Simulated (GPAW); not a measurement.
# K2S (Cmcm): the K K absorption edge

What does one-electron theory with a core hole give for the K K edge of K2S (Cmcm)?

Program: GPAW 26.7.0. Level of theory: X-ray absorption from dipole matrix elements to empty bands, plane-wave PAW RPBE. Results are calculated unless marked as measured.

## Step 1: Set-up

It takes space group Cmcm (No. 63, orthorhombic). Conventional cell: a = 5.094 Å, b = 8.772 Å, c = 6.529 Å, α = 90.00°, β = 90.00°, γ = 90.00°. Nearest to K lie 8 K at 3.26 to 3.42 Å and 6 S at 3.33 to 3.41 Å. K has 5 S at 2.77 to 3.26 Å nearest. S has 11 K at 2.77 to 3.41 Å nearest. Farther neighbours and most contacts between anions are not listed.

As a file:

```xyz
6
Lattice="2.5470 -4.3858 0.0000 2.5470 4.3858 0.0000 0.0000 0.0000 6.5294" Properties=species:S:1:pos:R:3 pbc="T T T"
K     0.0000    0.0000    3.2647
K     0.0000    0.0000    0.0000
K     2.5470   -1.3771    4.8971
K     2.5470    1.3771    1.6323
S     2.5470    1.3947    4.8971
S     2.5470   -1.3947    1.6323
```

## Step 2: The field without a hole

The ground state comes first: it tells whether the system has a gap, which decides how the excited electron is treated.

Input file scf.py:

```python
import numpy as np
from ase import Atoms
from ase.parallel import parprint, paropen
from gpaw import GPAW, PW, FermiDirac, Mixer, MixerDif, setup_paths
from gpaw.test import gen
setup_paths.insert(0, '.')
gen('K', name='nch1s', xcname='RPBE', corehole=(1, 0, 0), write_xml=True)
from gpaw.mpi import world
world.barrier()

atoms = Atoms('K4S2',
    cell=[[2.54698, -4.3858, 0],
     [2.54698, 4.3858, 0],
     [0, 0, 6.5294]],
    scaled_positions=[[0, 0, 0.5],
     [0, 0, 0],
     [0.657, 0.343, 0.75],
     [0.343, 0.657, 0.25],
     [0.341, 0.659, 0.75],
     [0.659, 0.341, 0.25]],
    pbc=True)
atoms.calc = calc = GPAW(legacy_gpaw=True, mode=PW(430), xc='RPBE', setups={0: 'nch1s'},
    kpts={'size': (6, 6, 4), 'gamma': True}, occupations=FermiDirac(0.05),
    charge=0, mixer=Mixer(0.1, 5, 50), maxiter=150,
    convergence={'density': 0.0001}, txt='scf.txt')
energy = atoms.get_potential_energy() + calc.get_reference_energy()
ef = calc.get_fermi_level()
out = dict(energy=energy, fermi=ef, forces=atoms.get_forces().tolist())
parprint(f'all-electron energy {energy:.4f} eV, Fermi level {ef:.4f} eV')
ev = np.array([[calc.get_eigenvalues(k, s) for k in range(len(calc.get_ibz_k_points()))] for s in range(calc.get_number_of_spins())])
out['homo'], out['lumo'], out['counts'] = ev[ev < ef].max(), ev[ev > ef].min(), sorted(set((ev < ef).sum((0, 2)).tolist()))
out['filled'] = (ev[:, 0] < ef).sum(1).tolist()
import json
with paropen('out.json', 'w') as f:
    json.dump(out, f)
```

Command:

```
$ OMP_NUM_THREADS=1 mpirun -n 4 gpaw python scf.py
```

Numbers of over 12 decimals in the logs are rounded to 6 here.

Output:

```text
Input parameters:
  convergence: {density: 0.0001}
  kpts: {gamma: True,
         size: (6, 6, 4)}
  maxiter: 150
  mixer: {backend: pulay,
          beta: 0.1,
          method: separate,
          nmaxold: 5,
          weight: 50}
  mode: {ecut: 430.0,
         name: pw}
  occupations: {fixmagmom: False,
                name: fermi-dirac,
                width: 0.05}
  setups: {0: nch1s}
  xc: RPBE

Initialize ...

[... PAW data sets ...]

Reference energy: -87269.468161  # eV

Spin-paired calculation

[... convergence settings ...]
Symmetries present (total): 4
  [... symmetry matrices ...]

144 k-points: 6 x 6 x 4 Monkhorst-Pack grid + [1/12,1/12,1/8]
47 k-points in the irreducible part of the Brillouin zone
       k-points in crystal coordinates                weights
   0:     0.00000000    0.00000000    0.00000000          1/144
   1:     0.00000000    0.00000000    0.25000000          2/144
   2:     0.00000000    0.00000000    0.50000000          1/144
   3:     0.16666667   -0.16666667   -0.25000000          2/144
   4:     0.16666667   -0.16666667    0.00000000          2/144
   5:     0.16666667   -0.16666667    0.25000000          2/144
   6:     0.16666667   -0.16666667    0.50000000          2/144
   7:     0.16666667    0.00000000   -0.25000000          4/144
   8:     0.16666667    0.00000000    0.00000000          4/144
   9:     0.16666667    0.00000000    0.25000000          4/144
          ...
  46:     0.50000000    0.50000000    0.50000000          1/144

Wave functions: Plane wave expansion
  Cutoff energy: 430.000 eV
  Number of coefficients (min, max): 2927, 2982
  Pulay-stress correction: 0.000000 eV/Ang^3 (de/decut=0.000000)
  Using FFTW library
  Wavefunction extrapolation:
    Improved wavefunction reuse through dual PAW basis

Occupation numbers: Fermi-Dirac:
  width: 0.0500  # eV

Eigensolver
   Davidson(niter=2)

Densities:
  Coarse grid: 25*25*32 grid
  Fine grid: 50*50*64 grid
  Total Charge: 0.000000

Density mixing:
  Method: separate
  Backend: pulay
  Linear mixing parameter: 0.1
  old densities: 5
  Width of damping distribution: 1.1
  Damping of long wavelength oscillations: 50

[... Hamiltonian set-up ...]
Number of atoms: 6
Number of atomic orbitals: 28
Number of bands in calculation: 28
Number of valence electrons: 48
Bands to converge: occupied

... initialized

Initializing position-dependent things.

Density initialized from atomic densities
Creating initial wave functions:
  28 bands from LCAO basis set

               S
             K
        K

               K
             S

        K

Atomic positions and initial magnetic moments

Positions:
   0 K      0.000000    0.000000    3.264700    ( 0.0000,  0.0000,  0.0000)
   1 K      0.000000    0.000000    0.000000    ( 0.0000,  0.0000,  0.0000)
   2 K      2.546980   -1.377141    4.897050    ( 0.0000,  0.0000,  0.0000)
   3 K      2.546980    1.377141    1.632350    ( 0.0000,  0.0000,  0.0000)
   4 S      2.546980    1.394684    4.897050    ( 0.0000,  0.0000,  0.0000)
   5 S      2.546980   -1.394684    1.632350    ( 0.0000,  0.0000,  0.0000)

Unit cell:
           periodic     x           y           z      points  spacing
  1. axis:    yes    2.546980   -4.385800    0.000000    25     0.1762
  2. axis:    yes    2.546980    4.385800    0.000000    25     0.1762
  3. axis:    yes    0.000000    0.000000    6.529400    32     0.2040

  Lengths:   5.071720   5.071720   6.529400
  Angles:   90.000000  90.000000 119.709678

Effective grid spacing dv^(1/3) = 0.1939

iter:   1   -19.303529
iter:   2   -18.226329   -1.39  -1.12
iter:   3   -16.708501   -1.06  -1.21
iter:   4   -16.677103   -1.87  -1.45
iter:   5   -16.725726   -2.35  -1.55
iter:   6   -16.720081   -2.04  -2.01
iter:   7   -16.698849   -3.26  -2.23
iter:   8   -16.693950   -3.66  -2.43
iter:   9   -16.695329c  -4.64  -2.82
iter:  10   -16.693883c  -3.99  -2.81
iter:  11   -16.693901c  -5.25  -3.96
iter:  12   -16.693899c  -6.24  -3.90
iter:  13   -16.693903c  -7.04  -4.03c
iter:  14   -16.693906c  -6.37  -4.26c
iter:  15   -16.693904c  -6.41  -4.03c
iter:  16   -16.693905c  -6.86  -4.37c
iter:  17   -16.693904c  -7.52c -4.41c

Converged after 17 iterations.

Dipole moment: (0.000000, -0.000000, 0.000000) |e|*Ang

Energy contributions relative to reference atoms: (reference = -87269.468161)

Kinetic:        +23.372653
Potential:      -11.786110
External:        +0.000000
XC:             -25.648952
Entropy (-ST):   -0.000000
Local:           -2.631495
SIC:             +0.000000
--------------------------
Free energy:    -16.693904
Extrapolated:   -16.693904

Showing only first 2 kpts
 Kpt  Band  Eigenvalues  Occupancy
  0    22      3.65694    2.00000
  0    23      4.23851    2.00000
  0    24      7.28804    0.00000
  0    25      8.57214    0.00000

  1    22      3.55271    2.00000
  1    23      3.76999    2.00000
  1    24      7.75566    0.00000
  1    25      8.90415    0.00000

Fermi level: 5.30473

Gap: 3.050 eV
Transition (v -> c):
  (s=0, k=0, n=23, [0.00, 0.00, 0.00]) -> (s=0, k=0, n=24, [0.00, 0.00, 0.00])
No difference between direct/indirect transitions

Forces in eV/Ang:
  0 K     0.00000    0.00000    0.00000
  1 K     0.00000    0.00000    0.00000
  2 K     0.00000   -0.77377   -0.00000
  3 K     0.00000    0.77377    0.00000
  4 S     0.00000    0.74634   -0.00000
  5 S     0.00000   -0.74634    0.00000
Scalar-relativistic atomic RPBE calculation for K (Potassium, Z=19)
Core hole in 1s state (1s occupation: 2.0)
600 radial gridpoints.
|------------------------------------------------|
|------------------------------------------------|
[... the atom generator's iteration count ...]

Energy contributions:
-------------------------
Kinetic:     +605.741419
XC:           -33.521722
Potential:  -1174.418667
-------------------------
Total:       -602.198971

state      eigenvalue         ekin         rmax
-----------------------------------------------
1s^2.0 :  -129.444086   174.404304        0.053
2s^2.0 :   -12.992515    28.595116        0.318
2p^6.0 :   -10.292954    27.504514        0.263
3s^2.0 :    -1.301172     5.087786        1.079
3p^6.0 :    -0.692268     4.033009        1.158
4s^1.0 :    -0.083667     0.341873        4.259
-----------------------------------------------
(units: Bohr and Hartree)

Generating PAW setup
Kinetic energy of the core from tauc = 573.347722
Cutoffs:
rc(s)=2.120
rc(p)=2.090
rc(d)=1.770
rc(vbar)=2.070
rc(comp)=2.090
rc(nct)=2.120

Kinetic energy of the core states: 571.025923
Charge: 0.0
Core electrons: 10.0
Valence electrons: 9.0
Pseudo-core charge: 0.000515
Shape function alpha=2.289
Pseudo-electron charge 7.303267
state    eigenvalue         norm
--------------------------------
3s(2) :    -1.301172     0.977342
4s(1) :    -0.083667     0.996825
3p(6) :    -0.692268     0.725207
*p    :     0.307732
*d    :     0.000000
--------------------------------

Diagonalizing with gridspacing h=0.050

state   all-electron     PAW
-------------------------------
3s:      -1.301172    -1.301750
3p:      -0.692268    -0.693562
*d:                    0.006500
*f:                    0.048921
-------------------------------
all-electron energy -87286.1621 eV, Fermi level 5.3047 eV
```

The job ended after 19 s (4 MPI ranks of Arm Neoverse V2, shared host; peak memory 0.21 GiB).

The mesh shows a gap of 3.05 eV, so the hole is first treated in a charged cell, without the excited electron.

## Step 3: Spectrum without a core hole, K atom 1

This cheap baseline ignores the attraction of the hole: it shows the absorber's empty states as they are in the ground state. The data set with a hole of occupation 0 only carries the core orbital.

The absorber has 6 K at 3.26 to 3.32 Å, 6 S at 3.33 to 3.41 Å and 2 K at 3.42 Å (14-fold, site symmetry 2/m).

Input file xas.py:

```python
import numpy as np
from ase import Atoms
from ase.parallel import parprint, paropen
from gpaw import GPAW, PW, FermiDirac, Mixer, MixerDif, setup_paths
from gpaw.test import gen
setup_paths.insert(0, '.')
gen('K', name='nch1s', xcname='RPBE', corehole=(1, 0, 0), write_xml=True)
from gpaw.mpi import world
world.barrier()

atoms = Atoms('K4S2',
    cell=[[2.54698, -4.3858, 0],
     [2.54698, 4.3858, 0],
     [0, 0, 6.5294]],
    scaled_positions=[[0, 0, 0.5],
     [0, 0, 0],
     [0.657, 0.343, 0.75],
     [0.343, 0.657, 0.25],
     [0.341, 0.659, 0.75],
     [0.659, 0.341, 0.25]],
    pbc=True)
atoms.calc = calc = GPAW(legacy_gpaw=True, mode=PW(430), xc='RPBE', setups={0: 'nch1s'},
    kpts={'size': (6, 6, 4), 'gamma': True}, occupations=FermiDirac(0.02),
    charge=0, mixer=Mixer(0.1, 5, 50), maxiter=150,
    convergence={'density': 0.0001}, txt='scf.txt')
energy = atoms.get_potential_energy() + calc.get_reference_energy()
ef = calc.get_fermi_level()
out = dict(energy=energy, fermi=ef, forces=atoms.get_forces().tolist())
parprint(f'all-electron energy {energy:.4f} eV, Fermi level {ef:.4f} eV')
ev = np.array([[calc.get_eigenvalues(k, s) for k in range(len(calc.get_ibz_k_points()))] for s in range(calc.get_number_of_spins())])
out['homo'], out['lumo'], out['counts'] = ev[ev < ef].max(), ev[ev > ef].min(), sorted(set((ev < ef).sum((0, 2)).tolist()))
out['filled'] = (ev[:, 0] < ef).sum(1).tolist()

from ase.units import Ha
from gpaw.xas import dipole_matrix_elements
nb = int(calc.get_number_of_electrons() / 2) + 90
top, nb = nb, nb + 8 + nb // 12
nscf = calc.fixed_density(kpts={'size': (5, 5, 4), 'gamma': True}, nbands=nb,
    convergence={'bands': top, 'eigenstates': 1e-5}, maxiter=60, txt='nscf.txt')
cell = atoms.cell.array
ops = [cell.T @ U.T @ np.linalg.inv(cell.T) for U in nscf.wfs.kd.symmetry.op_scc]
filled = [24]  # bands filled in the ground state, by spin
E = np.arange(-25, 34, 0.1)
fwhm = np.interp(E, [4, 25], [0.9, 3.5])
Y, X, zero, highest = 0, 0, 1e9, 1e9
for spin in range(nscf.get_number_of_spins()):
    wfs = nscf.wfs
    A = dipole_matrix_elements(wfs.setups[0])
    eps = np.zeros((wfs.kd.nibzkpts, nb))
    d = np.zeros((3, A.shape[1], wfs.kd.nibzkpts, nb), complex)
    for kpt in wfs.kpt_u:
        if kpt.s == spin and 0 in kpt.P_ani:
            eps[kpt.k] = kpt.eps_n * Ha
            d[:, :, kpt.k] = (kpt.weight * wfs.nspins / 2) ** 0.5 * np.inner(A, kpt.P_ani[0])
    world.sum(eps)
    world.sum(d)
    T = np.einsum('amkn,bmkn->abkn', d, d.conj()).real
    T = sum(np.einsum('ai,ijkn,bj->abkn', R, T, R) for R in ops) / len(ops)
    empty = np.ones_like(eps, bool) & (np.arange(nb) >= filled[spin])
    zero, highest = min(zero, eps[empty].min()), min(highest, eps[:, top - 1].min())
    lines = [(eps, T, empty)] if spin == 0 else lines + [(eps, T, empty)]
for eps, T, empty in lines:
    f = np.einsum('aakn->akn', T).reshape(3, -1)
    x = eps.ravel() - zero
    w = np.interp(x, E, fwhm) / 2.35482
    g = np.exp(-0.5 * ((E[:, None] - x) / w) ** 2) / (w * (2 * np.pi) ** 0.5)
    Y = Y + (f * empty.ravel()) @ g.T
    X = X + (f * ~empty.ravel()) @ g.T
out.update(E=E.round(2).tolist(), xas=Y.tolist(), xes=X.tolist(), zero=zero, valid=highest - zero, nk=len(eps), nb=nb)
for i in range(0, len(E), 10):
    parprint(f'{E[i]:7.2f}', *(f'{v:10.3e}' for v in Y[:, i]))
import json
with paropen('out.json', 'w') as f:
    json.dump(out, f)
```

Command:

```
$ OMP_NUM_THREADS=1 mpirun -n 4 gpaw python xas.py
```

Output:

```text
Input parameters:
  convergence: {density: 0.0001}
  kpts: {gamma: True,
         size: (6, 6, 4)}
  maxiter: 150
  mixer: {backend: pulay,
          beta: 0.1,
          method: separate,
          nmaxold: 5,
          weight: 50}
  mode: {ecut: 430.0,
         name: pw}
  occupations: {fixmagmom: False,
                name: fermi-dirac,
                width: 0.02}
  setups: {0: nch1s}
  xc: RPBE

Initialize ...

[...]
*p    :     0.307732
*d    :     0.000000
--------------------------------

Diagonalizing with gridspacing h=0.050

state   all-electron     PAW
-------------------------------
3s:      -1.301172    -1.301750
3p:      -0.692268    -0.693562
*d:                    0.006500
*f:                    0.048921
-------------------------------
all-electron energy -87286.1621 eV, Fermi level 4.9047 eV
[...]
32.00  1.214e-06  1.324e-06  1.534e-06
  33.00  1.268e-06  1.379e-06  1.690e-06
[key lines of the parts left out:]
Converged after 17 iterations.
Dipole moment: (0.000000, -0.000000, 0.000000) |e|*Ang
Free energy:    -16.693904
Fermi level: 4.90473
```

Wall time 70 s (4 MPI ranks); peak memory 0.34 GiB.

The K K spectrum, K atom 1, no core hole (energy from the lowest empty level; intensity scaled to a mean of 1 over the first 20 eV; polarised curves are means over the symmetry-equivalent atoms):

| E (eV) | isotropic | ε ∥ x | ε ∥ y | ε ∥ z |
| --- | --- | --- | --- | --- |
| -2.0 | 0.00 | 0.00 | 0.00 | 0.00 |
| -1.4 | 0.00 | 0.00 | 0.00 | 0.00 |
| -0.8 | 0.00 | 0.00 | 0.00 | 0.00 |
| -0.2 | 0.00 | 0.00 | 0.00 | 0.01 |
| 0.4 | 0.04 | 0.02 | 0.01 | 0.10 |
| 1.0 | 0.21 | 0.09 | 0.08 | 0.46 |
| 1.6 | 0.60 | 0.36 | 0.37 | 1.05 |
| 2.2 | 0.99 | 0.77 | 0.83 | 1.37 |
| 2.8 | 1.46 | 0.93 | 1.14 | 2.31 |
| 3.4 | 2.11 | 1.47 | 1.75 | 3.11 |
| 4.0 | 1.90 | 1.88 | 1.78 | 2.03 |
| 4.6 | 1.44 | 2.05 | 1.70 | 0.57 |
| 5.2 | 1.12 | 1.65 | 1.50 | 0.19 |
| 5.8 | 0.73 | 0.92 | 1.03 | 0.24 |
| 6.4 | 0.51 | 0.54 | 0.60 | 0.39 |
| 7.0 | 0.46 | 0.47 | 0.40 | 0.50 |
| 7.6 | 0.55 | 0.60 | 0.49 | 0.56 |
| 8.2 | 0.72 | 0.77 | 0.69 | 0.70 |
| 8.8 | 0.84 | 0.93 | 0.87 | 0.73 |
| 9.4 | 0.88 | 0.97 | 0.94 | 0.73 |
| 10.0 | 0.83 | 0.87 | 0.86 | 0.76 |
| 10.6 | 0.76 | 0.74 | 0.75 | 0.78 |
| 11.2 | 0.76 | 0.73 | 0.73 | 0.83 |
| 11.8 | 0.86 | 0.87 | 0.84 | 0.88 |
| 12.4 | 0.97 | 1.03 | 0.99 | 0.89 |
| 13.0 | 1.02 | 1.07 | 1.09 | 0.90 |
| 13.6 | 1.04 | 1.02 | 1.11 | 1.00 |
| 14.2 | 1.11 | 1.01 | 1.14 | 1.18 |
| 14.8 | 1.22 | 1.06 | 1.21 | 1.40 |
| 15.4 | 1.33 | 1.13 | 1.26 | 1.61 |
| 16.0 | 1.38 | 1.17 | 1.27 | 1.71 |
| 16.6 | 1.38 | 1.21 | 1.28 | 1.67 |
| 17.2 | 1.35 | 1.26 | 1.28 | 1.51 |
| 17.8 | 1.28 | 1.28 | 1.26 | 1.29 |
| 18.4 | 1.18 | 1.24 | 1.21 | 1.09 |
| 19.0 | 1.08 | 1.15 | 1.11 | 0.96 |
| 19.6 | 0.98 | 1.04 | 0.99 | 0.90 |
| 20.2 | 0.90 | 0.94 | 0.88 | 0.87 |
| 20.8 | 0.85 | 0.89 | 0.80 | 0.85 |
| 21.4 | 0.83 | 0.89 | 0.77 | 0.84 |
| 22.0 | 0.86 | 0.92 | 0.80 | 0.85 |
| 22.6 | 0.90 | 0.97 | 0.85 | 0.87 |
| 23.2 | 0.94 | 1.02 | 0.92 | 0.88 |
| 23.8 | 0.96 | 1.04 | 0.98 | 0.87 |
| 24.4 | 0.97 | 1.05 | 1.02 | 0.84 |
| 25.0 | 0.96 | 1.02 | 1.04 | 0.80 |
| 25.6 | 0.92 | 0.98 | 1.03 | 0.76 |
| 26.2 | 0.88 | 0.91 | 1.00 | 0.74 |
| 26.8 | 0.84 | 0.84 | 0.95 | 0.74 |
| 27.4 | 0.81 | 0.77 | 0.90 | 0.76 |
| 28.0 | 0.80 | 0.73 | 0.86 | 0.81 |
| 28.6 | 0.82 | 0.73 | 0.85 | 0.88 |

Main maxima below 28 eV (height): 3.6 eV (2.17), 9.3 eV (0.88), 16.3 eV (1.39) and 24.3 eV (0.97). A K edge sees empty p states on the absorber.

The same matrix elements for filled bands give the K K emission of K atom 1 (ground-state approximation; energy from the lowest empty level, largest value 1):

| E (eV) | emission |
| --- | --- |
| -24.00 | 0.00 |
| -23.25 | 0.00 |
| -22.50 | 0.00 |
| -21.75 | 0.00 |
| -21.00 | 0.00 |
| -20.25 | 0.00 |
| -19.50 | 0.00 |
| -18.75 | 0.00 |
| -18.00 | 0.11 |
| -17.25 | 0.89 |
| -16.50 | 0.46 |
| -15.75 | 0.07 |
| -15.00 | 0.00 |
| -14.25 | 0.00 |
| -13.50 | 0.00 |
| -12.75 | 0.00 |
| -12.00 | 0.00 |
| -11.25 | 0.00 |
| -10.50 | 0.00 |
| -9.75 | 0.00 |
| -9.00 | 0.00 |
| -8.25 | 0.00 |
| -7.50 | 0.00 |
| -6.75 | 0.00 |
| -6.00 | 0.00 |
| -5.25 | 0.00 |
| -4.50 | 0.01 |
| -3.75 | 0.01 |
| -3.00 | 0.00 |
| -2.25 | 0.00 |
| -1.50 | 0.00 |
| -0.75 | 0.00 |
| 0.00 | 0.00 |
| 0.75 | 0.00 |
| 1.50 | 0.00 |
| 2.25 | 0.00 |
| 3.00 | 0.00 |

Emission maxima: -17.0 eV (1.00).

(Part 1 of 5 ends here.)

[Banner, clock and machine lines of the logs are left out without a mark of their own.]

[Logs are printed without paths, hosts, clocks, repeated set-up lines and the standing remarks that a program may print on its own settings, such as how far it seeks lower states.]

[Hosts, paths, dates, database ids (printed as entryN), source tags and the programs' standing remarks are cut or masked in the printed files.]

[Lists of maxima count a maximum above −3 eV only where it reaches 4 % of the highest in the window and stands out from its surroundings by 2 % of it (1.5 % where it reaches 55 %); shoulders and weaker maxima are passed over, and of the rest the first, up to two pre-edge ones and the few strongest are named.]
